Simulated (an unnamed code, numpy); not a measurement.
# Zero-field splitting of Ni²⁺ in Ba₂NiF₆ from the anisotropy of g

Ba₂NiF₆ is a tetragonal, layered fluoride with sheets of corner-sharing NiF₆ octahedra. The zero-field splitting D of its Ni²⁺ ions helps to decide whether the moments prefer the tetragonal axis or the plane across it, and how large a gap opens in the spin-wave spectrum. Since g and D arise from the same orbital admixtures, can D and the spacing of the single-ion levels be read off from g and the spin-orbit constant?

| quantity | symbol | value | unit | origin |
| --- | --- | --- | --- | --- |
| g along the main axis (free-electron value plus orbital moment over S) | $g_\parallel$ | 2.0889 | – | computed [1] |
| mean g across it | $g_\perp$ | 2.0825 | – | computed [1] |
| one-electron spin-orbit constant of the free Ni²⁺ d shell | $\xi$ | 98.2 | meV | computed [2] |
| spin of the ion | $S$ | 1.0 | – | computed [1] |
| spin moment inside the Ni sphere | $m$ | 1.72 | μB | computed [1] |

[1] Computed: unnamed code, r²SCAN, k mesh 6×6×6, smearing 0.01 eV, spin-orbit coupling added to a collinear run to the order of the response, parallel moments, positions as given in a cell that the Materials Project relaxed by DFT.

[2] Computed: numpy 2.5.5, non-relativistic spherical LDA ion on a logarithmic grid; ξ = (ħ²/2m²c²)⟨(1/r) dV/dr⟩.

Constants: $g_e$ = 2.0023; 0.12398 meV per cm⁻¹; $hc/k_B$ = 1.4388 K per cm⁻¹.

## A student's solution (contains an error)

The ion has S = 1, so the many-electron spin-orbit constant is

$$\lambda=\frac{\xi}{2S}=\frac{98.2\ \text{meV}}{2\times1.0}=49.1\ \text{meV}.$$

The anisotropy of g is $2.0889-2.0825=0.00640$. Therefore

$$D=\frac{\lambda}{2}(g_\parallel-g_\perp)=\frac{49.1\ \text{meV}}{2}\times0.00640=0.157\ \text{meV}.$$

D is positive, so the state M = 0 lies lowest and the pair M = ±1 lies 0.157 meV above it.

## Eight d electrons are two holes

The error is in the first line. A d⁸ shell is more than half full, and holes reverse the sign of λ. The magnitude of D survives, but the order of the levels is inverted.

The computed g values give the error away. Both lie above the free-electron value, and the shift is $-2\lambda\Lambda$, where Λ is a sum of squared matrix elements over positive excitation energies. With a positive λ, the upward shift would require a negative Λ, which is impossible.

## One set of matrix elements for g and D

For an ion whose orbital ground state $|0\rangle$ is non-degenerate, start from

$$H=\lambda\,\mathbf L\cdot\mathbf S+\mu_B\mathbf B\cdot(\mathbf L+g_e\mathbf S),\qquad \lambda=\pm\frac{\xi}{2S},$$

with plus below half filling and minus above. The first-order orbital moment vanishes. In second order, keep only excited orbital states of the same total spin, and neglect their spin-orbit splitting in the denominators. Everything then depends on

$$\Lambda_{\mu\nu}=\sum_n\frac{\langle0|L_\mu|n\rangle\langle n|L_\nu|0\rangle}{E_n-E_0}.$$

The energy contains $-(\lambda S_\mu+\mu_BB_\mu)\Lambda_{\mu\nu}(\lambda S_\nu+\mu_BB_\nu)$, summed over repeated indices. Its cross term and its term quadratic in the spin give

$$g_{\mu\nu}=g_e\delta_{\mu\nu}-2\lambda\Lambda_{\mu\nu},\qquad D_{\mu\nu}=-\lambda^2\Lambda_{\mu\nu}.$$

Eliminating Λ yields $D_{\mu\nu}=(\lambda/2)\Delta g_{\mu\nu}$, with $\Delta g_{\mu\nu}=g_{\mu\nu}-g_e\delta_{\mu\nu}$. For axial symmetry,

$$D=D_{zz}-\frac{D_{xx}+D_{yy}}2=\frac{\lambda}{2}(g_\parallel-g_\perp),$$

$$E(M)=D\left[M^2-\frac{S(S+1)}3\right].$$

The two highest values of |M| are separated by $\Delta=(2S-1)|D|$, which is simply |D| for S = 1.

## From g to the level spacing

With the sign for holes,

$$\lambda=-\frac{98.2\ \text{meV}}{2\times1.0}=-49.1\ \text{meV}.$$

The mean shift of g is

$$\frac{2.0889+2\times2.0825}{3}-2.0023=0.08233,$$

and the mean Λ is now positive, as it must be:

$$\bar\Lambda=-\frac{0.08233}{2\times(-49.1\times10^{-3}\ \text{eV})}=0.838\ \text{eV}^{-1}.$$

The anisotropy, $g_\parallel-g_\perp=2.0889-2.0825=0.00640$, gives

$$D=\frac{-49.1\ \text{meV}}2\times0.00640=-0.157\ \text{meV},$$

$$\frac{D}{hc}=\frac{-0.157\ \text{meV}}{0.12398\ \text{meV per cm}^{-1}}=-1.27\ \text{cm}^{-1}.$$

Covalency weakens the spin-orbit coupling on the ion. A rough measure is the share of the spin inside the Ni sphere:

$$k=\frac{1.72}{2\times1.0}=0.86,\qquad D_k=0.86\times(-1.27\ \text{cm}^{-1})=-1.09\ \text{cm}^{-1}.$$

With the free-ion λ, the level spacing expressed as a temperature is

$$\frac{\Delta}{k_B}=(2\times1.0-1)\times1.27\ \text{cm}^{-1}\times1.4388\ \text{K per cm}^{-1}=1.83\ \text{K}.$$

The relation thus puts the pair M = ±1 lowest, with M = 0 above it by 1.27 cm⁻¹, or 1.83 K.

| step | symbol | value | unit |
| --- | --- | --- | --- |
| many-electron constant | $\lambda$ | −49.1 | meV |
| anisotropy of g | $g_\parallel - g_\perp$ | 0.00640 | – |
| mean Λ from the mean shift of g | $\bar\Lambda$ | 0.838 | 1/eV |
| zero-field splitting parameter | $D$ | −0.157 | meV |
| in wavenumbers | $D/hc$ | −1.27 | cm⁻¹ |
| share of the spin inside the ion's sphere, a rough covalency factor | $k$ | 0.86 | – |
| D with λ reduced by that factor | $D_k$ | −1.09 | cm⁻¹ |
| spacing of the two highest ∣M∣ levels as a temperature | $\Delta/k_B$ | 1.83 | K |

## Spin-flip excitations and the sign of D

| quantity | estimate | reference | unit | estimate less reference |
| --- | --- | --- | --- | --- |
| D, free-ion λ | −1.27 | 0.436 (a) | cm⁻¹ | −1.71 |
| D, reduced λ | −1.09 | 0.436 (a) | cm⁻¹ | −1.53 |

(a) Full calculation: unnamed code, r²SCAN, k mesh 6×6×6, smearing 0.01 eV, spin-orbit coupling added to a collinear run to the order of the response, parallel moments, positions as given in a cell that the Materials Project relaxed by DFT; D from the energies of the spin directions per ion over S(S − 1/2).

The reference is an r²SCAN calculation that turns all the moments together and obtains D from the energies of the different directions. These energies also contain anisotropic exchange between neighbouring ions, which the single-ion estimate does not. If the whole energy difference is assigned to the ion, D is 0.436 cm⁻¹, with M = 0 lowest. Against this value the estimate is too low by 1.71 cm⁻¹ and has the opposite sign. The student's positive sign matches it only by accident.

No correction by a positive factor can repair this. The free-ion ξ is probably too large, by an amount not determined here, and D at fixed g is proportional to it, but that changes only the magnitude. The same holds for covalency and for the factor S(S − ½) that converts direction energies into D, although that factor is uncertain for so small a spin. A term of opposite sign is needed, either within the ion or from the exchange between ions.

Within the ion, the relation omits one candidate: excited singlets contribute to D but not to g. Their effect in a single-determinant calculation can be followed with the one-electron coupling $\xi\,\mathbf l\cdot\mathbf s$. Let the spins point along **n**. Excitations within the minority spin involve only $l_n$ and give Λ. Excitations from the full majority shell to empty minority orbitals flip the spin and involve the two transverse components of **l**. If $\tilde\Lambda$ is the corresponding sum for these spin flips, the second-order energy is

$$E(\mathbf n)=-\frac{\xi^2}{4}\left[\Lambda_{nn}+\operatorname{Tr}\tilde\Lambda-\tilde\Lambda_{nn}\right].$$

Dividing the difference between the axial and transverse directions by S(S − ½) = ½ gives

$$D=-\frac{\xi^2}{2}\left[(\Lambda_\parallel-\Lambda_\perp)-(\tilde\Lambda_\parallel-\tilde\Lambda_\perp)\right].$$

If the two anisotropies are equal, D vanishes. The first term alone is twice the estimate, roughly −2.5 cm⁻¹, because the spin flips contain both the triplet part kept in the estimate and the singlet part left out. To reach the reference on their own, the spin flips would need an anisotropy about a sixth larger than the other. The simplest expectation is the reverse. A spin flip costs the exchange splitting as well as the crystal-field energy, and with larger denominators the anisotropy of the sum should, other things being equal, be smaller. D would then lie between roughly −2.5 cm⁻¹ and zero, still negative. Spin flips could reverse the sign only if the tetragonal distortion affected them more strongly than it affects excitations within the minority spin. Neither their sum nor the anisotropic exchange is given separately here, so the cause of the positive sign remains open.

The reference also deserves caution as a guide to the real ion. Its sign rests on a very small difference between the energies of the directions, and no test with a denser k mesh is shown. The response was computed with a scaled local kernel in place of r²SCAN's own, gradients were evaluated without spin-orbit coupling, and the electronic solution was not checked for stability. Nor were the positions relaxed with r²SCAN, although D depends on the distortion of the octahedron.

The g values come from the same kind of calculation, and their size is doubtful too. In a cubic octahedron, $L_z$ moves a hole from $x^2-y^2$ to $xy$ with a matrix element of magnitude 2, so $\Lambda=4/\Delta_o$, where $\Delta_o$ is the excitation energy. The mean Λ found above would then mean nearly 5 eV, whereas the lowest triplet excitation of Ni²⁺ among six fluorides lies at roughly 1 eV. Covalency can account for only part of this gap, so the computed g shift is probably several times too small. For Ba₂NiF₆, then, D cannot be read off reliably from g and the spin-orbit constant: the relation leaves out the singlets, and the g put into it is itself doubtful. Against the fuller calculation it gives a spacing about three times too large and the opposite order of the levels. How much of that disagreement belongs to the single ion is unknown, because the fuller calculation also includes anisotropic exchange between ions. Nor does that calculation settle the order of the levels in the real crystal.

Measured cost of a run of the study that this comes from (unnamed code, SCF, magnetic anisotropy and fields at the nuclei, r2SCAN, spin-polarised, Ba2NiF6, 9 atoms, k-mesh 6×6×6, cutoff 500 eV): 1.8 min on 2 threads of Arm Neoverse V2, shared host.
